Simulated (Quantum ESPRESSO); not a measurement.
# PbSe (Clausthalite): functionals and potentials for phonons, part 5 of 6

How much do the vibrations of PbSe (Clausthalite) move from one level of theory to another?

Quantum ESPRESSO 7.5; DFT LDA, scalar-relativistic, plane waves, PseudoDojo norm-conserving pseudopotentials.

So far, highest optical zone-centre mode (no LO-TO term) (cm⁻¹): step 6 (modes with the sum rule) 46.6; step 11 (modes with the sum rule, PBE, PseudoDojo NC) 34.4; step 18 (zone-centre analysis, PBE+D3(BJ), GBRV ultrasoft) 52.7.

### Step 22. Zone-centre response, Wu-Cohen GGA, GBRV ultrasoft

Level of this step: DFT Wu-Cohen GGA, scalar-relativistic, plane waves, GBRV ultrasoft pseudopotentials (Quantum ESPRESSO).

It starts from a fresh copy of the ground state of step 21.

Contents of ph.in:

```
phonons
&INPUTPH
  prefix       = 'x'
  outdir       = './tmp'
  fildyn       = 'g.dyn'
  tr2_ph       = 1.0d-18
  alpha_mix(1) = 0.4
  nmix_ph      = 8
/
0.000000000000 0.000000000000 0.000000000000
```

Command:

```
$ OMP_NUM_THREADS=1 mpirun -n 4 ph.x -nk 4 -in ph.in > ph.out
```

What it wrote:

```text
[banners, grids, parts of the stress and lines that vanish by symmetry left out]
[banner, memory and clock lines left out]
Program PHONON v.7.5

[...]
Exchange-correlation= WC
                           (   1   4  11   4   0   0   0)
[...]
kinetic-energy cut-off    =      40.0000  Ry
     charge density cut-off    =     240.0000  Ry
     convergence threshold     =      1.0E-18
[...]
Exchange-correlation= WC
                           (   1   4  11   4   0   0   0)
[...]
q = (   0.0000000   0.0000000   0.0000000 )
     49 Sym.Ops. (with q -> -q+G )
     G cutoff =  403.9846  (  23973 G-vectors)     FFT grid: ( 45, 45, 45)
     G cutoff =  269.3231  (  13107 G-vectors)  smooth grid: ( 36, 36, 36)
     number of k points=    72  Gaussian smearing, width (Ry)=  0.0020
[...]
Mode symmetry, O_h (m-3m)  point group:
[...]
Representation #   1 modes #   1   2   3
[...]
End of self-consistent calculation
     Convergence has been achieved
     Representation #   2 modes #   4   5   6
[...]
End of self-consistent calculation
     Convergence has been achieved
[...]
q = (    0.000000000   0.000000000   0.000000000 )
[...]
freq (    1) =      -0.014453 [THz] =      -0.482103 [cm-1]
     freq (    2) =      -0.014453 [THz] =      -0.482103 [cm-1]
     freq (    3) =      -0.014453 [THz] =      -0.482103 [cm-1]
     freq (    4) =       1.499471 [THz] =      50.016974 [cm-1]
     freq (    5) =       1.499471 [THz] =      50.016974 [cm-1]
     freq (    6) =       1.499471 [THz] =      50.016974 [cm-1]
[...]
Mode symmetry, O_h (m-3m)  point group:
     freq (   1-   3) =         -0.5  [cm-1]   --> T_1u G_15  G_4- I
     freq (   4-   6) =         50.0  [cm-1]   --> T_1u G_15  G_4- I
```

It took 2.4 min on 4 MPI ranks of Arm Neoverse V2, shared host; 9.7 min of CPU time.

Numbers from this step:

```yaml
largest_acoustic_frequency_at_the_zone_centre_before_the_sum_rule: -0.48 cm⁻¹
highest_optical_zone_centre_mode_no_lo_to_term: 50.02 cm⁻¹
lowest_optical_zone_centre_mode: 50.02 cm⁻¹
```

The acoustic modes at Γ come out as far as 0.5 cm⁻¹ from zero, where they should vanish, a small numerical error.

### Step 23. Zone-centre analysis, Wu-Cohen GGA, GBRV ultrasoft

Contents of dynmat.in:

```
&INPUT
  fildyn = 'g.dyn'
  asr    = 'simple'
  fileig = 'dynmat.eig'
/
```

Command:

```
$ dynmat.x -in dynmat.in > dynmat.out
```

What it wrote:

```text
[banner, memory and clock lines left out]
Program DYNMAT v.7.5

     Reading Dynamical Matrix from file g.dyn
     ...Force constants read
     ...epsilon and Z* not read (not found on file)
     A direction for q was not specified:TO-LO splitting will be absent

     Polarizability (A^3 units)
     multiply by 1.000000 for Clausius-Mossotti correction
         0.000000    0.000000    0.000000
         0.000000    0.000000    0.000000
         0.000000    0.000000    0.000000

     IR activities are in (D/A)^2/amu units

# mode   [cm-1]    [THz]      IR
    1     -0.00   -0.0000    0.0000
    2     -0.00   -0.0000    0.0000
    3      0.00    0.0000    0.0000
    4     50.02    1.4997    0.0000
    5     50.02    1.4997    0.0000
    6     50.02    1.4997    0.0000
```

The job ended after 0.47 s (1 thread).

Unit eigenvectors of the mass-weighted matrix after the sum rule; no LO-TO term. The modes at Γ (shares of kinetic energy by element, %):

| mode | frequency (cm⁻¹) | symmetry | Pb % | Se % |
| --- | --- | --- | --- | --- |
| 1 | 0.0 | acoustic | 72 | 28 |
| 2 | 0.0 | acoustic | 72 | 28 |
| 3 | 0.0 | acoustic | 72 | 28 |
| 4 | 50.0 | T1u | 28 | 72 |
| 5 | 50.0 | T1u | 28 | 72 |
| 6 | 50.0 | T1u | 28 | 72 |

With Wu-Cohen GGA and GBRV ultrasoft the highest optical mode lies at 50 cm⁻¹, +7.4 % from the first level, in a cell 3.0 % larger.

### Step 24. Check by a frozen phonon, Wu-Cohen GGA, GBRV ultrasoft

The atoms are moved along one mode, by 0.015 Å at most in any Cartesian component, and the restoring forces give its frequency without the response code: a check of the response kernel of this functional.

Contents of frozen.in:

```
&CONTROL
  calculation = 'scf'
  prefix      = 'x'
  outdir      = './tmp'
  pseudo_dir  = './pseudo'
  tprnfor     = .true.
/
&SYSTEM
  ibrav       = 0
  nat         = 2
  ntyp        = 2
  ecutwfc     = 40.0
  ecutrho     = 240.0
  input_dft   = 'wc'
  occupations = 'smearing'
  smearing    = 'gaussian'
  degauss     = 0.002
/
&ELECTRONS
  conv_thr         = 1.0d-11
  mixing_beta      = 0.7
  electron_maxstep = 100
/
ATOMIC_SPECIES
 Pb    207.2000  Pb.upf
 Se     78.9710  Se.upf
CELL_PARAMETERS angstrom
    -3.050301638    0.000000000    3.050301638
     0.000000000    3.050301638    3.050301638
    -3.050301638    3.050301638    0.000000000
ATOMIC_POSITIONS crystal
 Pb     0.001031054  -0.000982382  -0.000891838
 Se     0.497294567   0.502577321   0.502340226
K_POINTS automatic
 12 12 12 0 0 0
```

Command:

```
$ OMP_NUM_THREADS=1 mpirun -n 4 pw.x -nk 4 -in frozen.in > frozen.out
```

What it wrote:

```text
[banners, grids, parts of the stress and lines that vanish by symmetry left out]
[banner, memory and clock lines left out]
Program PWSCF v.7.5

[...]
Exchange-correlation= WC
                           (   1   4  11   4   0   0   0)
[...]
kinetic-energy cutoff     =      40.0000  Ry
     charge density cutoff     =     240.0000  Ry
     scf convergence threshold =      1.0E-11
[...]
Exchange-correlation= WC
                           (   1   4  11   4   0   0   0)
[...]
number of k points=   868  Gaussian smearing, width (Ry)=  0.0020
[...]
c_bands:  1 eigenvalues not converged
     c_bands:  1 eigenvalues not converged
     c_bands:  1 eigenvalues not converged
[...]
End of self-consistent calculation
[...]
the Fermi energy is     8.2596 ev
!    total energy              =    -207.52268999 Ry
[...]
convergence has been achieved in  11 iterations
[...]
atom    1 type  1   force =     0.00003325    0.00043842   -0.00001166
     atom    2 type  2   force =    -0.00003325   -0.00043842    0.00001166
     Total force =     0.000622     Total SCF correction =     0.000010

     XML data file, charge density, pseudopotentials, collected wavefunctions
```

The job ended after 1.8 min (4 MPI ranks).

Read from the output:

| Item | Value |
| --- | --- |
| frequency from the forces | 50.9 cm⁻¹ |
| frequency from linear response | 50 cm⁻¹ |

The forces give 50.9 cm⁻¹ against 50.0 cm⁻¹ from linear response after the sum rule.

### Step 25. Relaxation, vdW-DF-cx, GBRV ultrasoft

The potential files stay those of the level before; they were made for another functional, which input_dft overrides.

This step: DFT vdW-DF-cx, scalar-relativistic, plane waves, GBRV ultrasoft pseudopotentials (Quantum ESPRESSO 7.5).

Contents of relax.in:

```
&CONTROL
  calculation   = 'vc-relax'
  prefix        = 'x'
  outdir        = './tmp'
  pseudo_dir    = './pseudo'
  tprnfor       = .true.
  tstress       = .true.
  forc_conv_thr = 2.0d-05
  etot_conv_thr = 1.0d-07
  nstep         = 40
/
&SYSTEM
  ibrav       = 0
  nat         = 2
  ntyp        = 2
  ecutwfc     = 48
  ecutrho     = 288.0
  input_dft   = 'vdw-df-cx'
  occupations = 'smearing'
  smearing    = 'gaussian'
  degauss     = 0.002
/
&ELECTRONS
  conv_thr         = 1.0d-11
  mixing_beta      = 0.7
  electron_maxstep = 100
/
&IONS
/
&CELL
  press_conv_thr = 0.2
/
ATOMIC_SPECIES
 Pb    207.2000  Pb.upf
 Se     78.9710  Se.upf
CELL_PARAMETERS angstrom
    -3.020580898    0.000000000    3.020580898
     0.000000000    3.020580898    3.020580898
    -3.020580898    3.020580898    0.000000000
ATOMIC_POSITIONS crystal
 Pb     0.000000000   0.000000000   0.000000000
 Se     0.500000000   0.500000000   0.500000000
K_POINTS automatic
 10 10 10 0 0 0
```

Command:

```
$ OMP_NUM_THREADS=1 mpirun -n 4 pw.x -nk 4 -in relax.in > relax.out
```

What it wrote:

```text
[banners, grids, parts of the stress and lines that vanish by symmetry left out]
[banner, memory and clock lines left out]
Program PWSCF v.7.5

[...]
Exchange-correlation= VDW-DF-CX
                           (   1   4  27   0   1   0   0)
[...]
kinetic-energy cutoff     =      48.0000  Ry
     charge density cutoff     =     288.0000  Ry
     scf convergence threshold =      1.0E-11
[...]
energy convergence thresh.=      1.0E-07
     force convergence thresh. =      2.0E-05
     press convergence thresh. =      2.0E-01
     Exchange-correlation= VDW-DF-CX
                           (   1   4  27   0   1   0   0)
[...]
48 Sym. Ops., with inversion, found
[...]
number of k points=    47  Gaussian smearing, width (Ry)=  0.0020
[...]
End of self-consistent calculation
[...]
the Fermi energy is     8.7654 ev
[...]
scf convergence threshold =      1.0E-13
[...]
press convergence thresh. =      2.0E-01
     Exchange-correlation= VDW-DF-CX
                           (   1   4  27   0   1   0   0)
[...]
48 Sym. Ops., with inversion, found
[...]
number of k points=    47  Gaussian smearing, width (Ry)=  0.0020
[...]
c_bands:  1 eigenvalues not converged
[...]
End of self-consistent calculation
[...]
the Fermi energy is     8.2239 ev
!    total energy              =    -207.18570535 Ry
[...]
convergence has been achieved in  10 iterations
[...]
atom    1 type  1   force =    -0.00000000    0.00000000   -0.00000000
     atom    2 type  2   force =     0.00000000    0.00000000    0.00000000
     Total force =     0.000000     Total SCF correction =     0.000000
[...]
total   stress  (Ry/bohr**3)                   (kbar)     P=        0.05
[...]
XML data file, charge density, pseudopotentials, collected wavefunctions
```

Run time: 68 s. Hardware: 4 MPI ranks; 4.6 min of CPU time.

Relaxation path:

| step | energy less that of the first step (eV) | largest force (eV/Å) | pressure (GPa) | volume (Å³) |
| --- | --- | --- | --- | --- |
| 1 | 0.0000 | 0.0000 | 2.12 | 55.12 |
| 2 | -0.0067 | 0.0000 | 1.46 | 55.72 |
| 3 | -0.0113 | 0.0000 | 0.77 | 56.38 |
| 4 | -0.0132 | 0.0000 | 0.03 | 57.14 |
| 5 | -0.0132 | 0.0000 | 0.00 | 57.18 |
| 6 | -0.0132 | 0.0000 | 0.00 | 57.18 |
| 7 | -0.0137 | 0.0000 | 0.01 | 57.18 |

| conventional cell, symmetrised | before | after | change |
| --- | --- | --- | --- |
| a (Å) | 6.041 | 6.115 | +1.2 % |
| b (Å) | 6.041 | 6.115 | +1.2 % |
| c (Å) | 6.041 | 6.115 | +1.2 % |
| volume (Å³/atom) | 27.56 | 28.59 | +3.7 % |

Final coordinates:

```
CELL_PARAMETERS angstrom
-3.05770 0.00000 3.05770
0.00000 3.05770 3.05770
-3.05770 3.05770 0.00000
ATOMIC_POSITIONS crystal
Pb 0.00000 0.00000 0.00000
Se 0.50000 0.50000 0.50000
```

Read from the output:

```
volume per atom   : 28.59 Å³
pressure          : 0.005 GPa
gap on the k-mesh : 0.2610 eV
```

The volume changes by +3.7 % from the cell with which this run began.

### Step 26. Self-consistent run for the response, vdW-DF-cx, GBRV ultrasoft

Contents of scf.in:

```
&CONTROL
  calculation = 'scf'
  prefix      = 'x'
  outdir      = './tmp'
  pseudo_dir  = './pseudo'
  tprnfor     = .true.
  tstress     = .true.
/
&SYSTEM
  ibrav       = 0
  nat         = 2
  ntyp        = 2
  ecutwfc     = 40.0
  ecutrho     = 240.0
  input_dft   = 'vdw-df-cx'
  occupations = 'smearing'
  smearing    = 'gaussian'
  degauss     = 0.002
/
&ELECTRONS
  conv_thr         = 1.0d-12
  mixing_beta      = 0.7
  electron_maxstep = 100
/
ATOMIC_SPECIES
 Pb    207.2000  Pb.upf
 Se     78.9710  Se.upf
CELL_PARAMETERS angstrom
    -3.057704638    0.000000000    3.057704638
     0.000000000    3.057704638    3.057704638
    -3.057704638    3.057704638    0.000000000
ATOMIC_POSITIONS crystal
 Pb     0.000000000   0.000000000   0.000000000
 Se     0.500000000   0.500000000   0.500000000
K_POINTS automatic
 12 12 12 0 0 0
```

Command:

```
$ OMP_NUM_THREADS=1 mpirun -n 4 pw.x -nk 4 -in scf.in > scf.out
```

What it wrote:

```text
[banners, grids, parts of the stress and lines that vanish by symmetry left out]
[banner, memory and clock lines left out]
Program PWSCF v.7.5

[...]
Exchange-correlation= VDW-DF-CX
                           (   1   4  27   0   1   0   0)
[...]
kinetic-energy cutoff     =      40.0000  Ry
     charge density cutoff     =     240.0000  Ry
     scf convergence threshold =      1.0E-12
[...]
Exchange-correlation= VDW-DF-CX
                           (   1   4  27   0   1   0   0)
[...]
48 Sym. Ops., with inversion, found
[...]
number of k points=    72  Gaussian smearing, width (Ry)=  0.0020
[...]
End of self-consistent calculation
[...]
the Fermi energy is     8.2249 ev
!    total energy              =    -207.18539451 Ry
[...]
convergence has been achieved in  16 iterations
[...]
atom    1 type  1   force =    -0.00000000    0.00000000   -0.00000000
     atom    2 type  2   force =     0.00000000   -0.00000000    0.00000000
     Total force =     0.000000     Total SCF correction =     0.000000
[...]
total   stress  (Ry/bohr**3)                   (kbar)     P=        0.24
[...]
XML data file, charge density, pseudopotentials, collected wavefunctions
```

Wall time 29 s (4 MPI ranks).

Numbers from this step:

| Quantity | Value |
| --- | --- |
| pressure | 0.02400 GPa |

### Step 27. Ground state, vdW-DF-cx, GBRV ultrasoft

scf.in, as its differences from that of step 26:

```diff
@@ -15,5 +15,4 @@
   input_dft   = 'vdw-df-cx'
-  occupations = 'smearing'
-  smearing    = 'gaussian'
-  degauss     = 0.002
+  occupations = 'fixed'
+  nbnd        = 12
 /
```

What it wrote:

```text
[banners, grids, parts of the stress and lines that vanish by symmetry left out]
[banner, memory and clock lines left out]
Program PWSCF v.7.5

[...]
Exchange-correlation= VDW-DF-CX
                           (   1   4  27   0   1   0   0)
[...]
kinetic-energy cutoff     =      40.0000  Ry
     charge density cutoff     =     240.0000  Ry
     scf convergence threshold =      1.0E-12
[...]
Exchange-correlation= VDW-DF-CX
                           (   1   4  27   0   1   0   0)
[...]
48 Sym. Ops., with inversion, found
[...]
number of k points=    72
[...]
c_bands:  1 eigenvalues not converged
     c_bands:  1 eigenvalues not converged
[...]
End of self-consistent calculation
[...]
highest occupied, lowest unoccupied level (ev):     8.0857    8.3467
!    total energy              =    -207.18539451 Ry
[...]
convergence has been achieved in  15 iterations
[...]
atom    1 type  1   force =     0.00000000    0.00000000    0.00000000
     atom    2 type  2   force =     0.00000000    0.00000000    0.00000000
     Total force =     0.000000     Total SCF correction =     0.000000
[...]
total   stress  (Ry/bohr**3)                   (kbar)     P=        0.24
[...]
XML data file, charge density, pseudopotentials, collected wavefunctions
```

Elapsed: 29 s, on 4 MPI ranks; 1.9 min of CPU time.

### Step 28. Zone-centre response, vdW-DF-cx, GBRV ultrasoft

It starts from a fresh copy of the ground state of step 27.

Contents of ph.in:

```
phonons
&INPUTPH
  prefix = 'x'
  outdir = './tmp'
  fildyn = 'g.dyn'
  tr2_ph = 1.0d-18
  epsil  = .true.
/
0.000000000000 0.000000000000 0.000000000000
```

Command:

```
$ OMP_NUM_THREADS=1 mpirun -n 4 ph.x -nk 4 -in ph.in > ph.out
```

What it wrote:

```text
[banners, grids, parts of the stress and lines that vanish by symmetry left out]
[banner, memory and clock lines left out]
Program PHONON v.7.5

[...]
Exchange-correlation= VDW-DF-CX
                           (   1   4  27   0   1   0   0)
[...]
kinetic-energy cut-off    =      40.0000  Ry
     charge density cut-off    =     240.0000  Ry
     convergence threshold     =      1.0E-18
[...]
Exchange-correlation= VDW-DF-CX
                           (   1   4  27   0   1   0   0)
[...]
q = (   0.0000000   0.0000000   0.0000000 )
     49 Sym.Ops. (with q -> -q+G )
     G cutoff =  405.9479  (  24213 G-vectors)     FFT grid: ( 45, 45, 45)
     G cutoff =  270.6319  (  13323 G-vectors)  smooth grid: ( 36, 36, 36)
     number of k points=    72
[...]
Mode symmetry, O_h (m-3m)  point group:
[...]
Dielectric constant
[...]
End of electric fields calculation
          Dielectric constant in cartesian axis
[...]
Ey  (        0.00000        4.62737       -0.00000 )
      Ez  (        0.00000       -0.00000        4.62737 )
           atom    2  Se    Mean Z*:       -4.62759
      Ex  (       -4.62759        0.00000        0.00000 )
      Ey  (        0.00000       -4.62759       -0.00000 )
      Ez  (        0.00000       -0.00000       -4.62759 )
          Effective charges Sum: Mean:       -0.00022
[...]
Effective charges (d Force / dE) in cartesian axis with asr applied:
           atom    1  Pb    Mean Z*:        4.62748
[...]
atom    2  Se    Mean Z*:       -4.62748
[...]
q = (    0.000000000   0.000000000   0.000000000 )
[...]
freq (    1) =       0.495338 [THz] =      16.522711 [cm-1]
     freq (    2) =       0.495338 [THz] =      16.522711 [cm-1]
     freq (    3) =       0.495338 [THz] =      16.522711 [cm-1]
     freq (    4) =       1.636151 [THz] =      54.576108 [cm-1]
     freq (    5) =       1.636151 [THz] =      54.576108 [cm-1]
     freq (    6) =       1.636151 [THz] =      54.576108 [cm-1]
[...]
Mode symmetry, O_h (m-3m)  point group:
     freq (   1-   3) =         16.5  [cm-1]   --> T_1u G_15  G_4- I
     freq (   4-   6) =         54.6  [cm-1]   --> T_1u G_15  G_4- I
```

Wall time 4.6 min (4 MPI ranks); 19 min of CPU time.

Read from the output:

- miss of the charge sum rule: 2.20e-4 e
- largest acoustic frequency at the zone centre before the sum rule: 16.52 cm⁻¹
- highest optical zone-centre mode (no LO-TO term): 54.58 cm⁻¹
- lowest optical zone-centre mode: 54.58 cm⁻¹
- mean high-frequency dielectric constant: 26.57
- largest Born charge in size (third of the trace): 4.628 e

Born charge (rows field, columns displacement), before the sum rule (e), principal values of the symmetric part by kind of site:

| atom | atoms with these values | low | middle | high | mean |
| --- | --- | --- | --- | --- | --- |
| Pb1 | 1 | 4.63 | 4.63 | 4.63 | 4.63 |
| Se2 | 1 | -4.63 | -4.63 | -4.63 | -4.63 |

In full for Pb1:

```
4.63 0.00 0.00
0.00 4.63 0.00
0.00 0.00 4.63
```

The acoustic modes at Γ come out as far as 16.5 cm⁻¹ from zero, where they should vanish, a sizeable error of basis and grid or of the response kernel of this functional; the Born charges miss their sum rule by 2.2e-4 e, which is good.

### Step 29. Zone-centre analysis, vdW-DF-cx, GBRV ultrasoft

dynmat.in, as its differences from that of step 23:

```diff
@@ -4,2 +4,3 @@
   fileig = 'dynmat.eig'
+  lperm  = .true.
 /
```

Command:

```
$ dynmat.x -in dynmat.in > dynmat.out
```

What it wrote:

```text
[banners, grids, parts of the stress and lines that vanish by symmetry left out]
[banner, memory and clock lines left out]
Program DYNMAT v.7.5

     Reading Dynamical Matrix from file g.dyn
     ...Force constants read
     ...epsilon and Z* read
     A direction for q was not specified:TO-LO splitting will be absent

     Polarizability (A^3 units)
     multiply by 0.105012 for Clausius-Mossotti correction
       116.333743    0.000000   -0.000000
        -0.000000  116.333743   -0.000000
[...]
IR activities are in (D/A)^2/amu units

# mode   [cm-1]    [THz]      IR
    1     -0.00   -0.0000    0.0000
    2     -0.00   -0.0000    0.0000
    3      0.00    0.0000    0.0000
    4     52.84    1.5840    8.6402
    5     52.84    1.5840    8.6402
    6     52.84    1.5840    8.6402

Electronic dielectric permittivity tensor (relative, adimensional)
[...]
... with zone-center polar mode contributions
[...]
-0.000000  142.022216    0.000000
        -0.000000    0.000000  142.022216
```

The job ended after 0.47 s (1 thread).

This step gave:

- highest optical zone-centre mode (no LO-TO term): 52.84 cm⁻¹
- lowest optical zone-centre mode: 52.84 cm⁻¹
- mean static dielectric constant: 142.0

Unit eigenvectors of the mass-weighted matrix after the sum rule; no LO-TO term. The modes at Γ (shares of kinetic energy by element, %):

| mode | frequency (cm⁻¹) | symmetry | Pb % | Se % |
| --- | --- | --- | --- | --- |
| 1 | 0.0 | acoustic | 72 | 28 |
| 2 | 0.0 | acoustic | 72 | 28 |
| 3 | 0.0 | acoustic | 72 | 28 |
| 4 | 52.8 | T1u | 28 | 72 |
| 5 | 52.8 | T1u | 28 | 72 |
| 6 | 52.8 | T1u | 28 | 72 |

With vdW-DF-cx and GBRV ultrasoft the highest optical mode lies at 53 cm⁻¹, +13.5 % from the first level, in a cell 3.7 % larger.

(Continued in part 6 of 6.)

[Host names and launcher messages were left out of these logs when they were recorded.]

[Logs are printed without paths, hosts, clocks, repeated set-up lines and the standing remarks that a program may print on its own settings, such as how far it seeks lower states.]

[Hosts, paths, dates, database ids (printed as entryN), source tags and the programs' standing remarks are cut or masked in the printed files.]
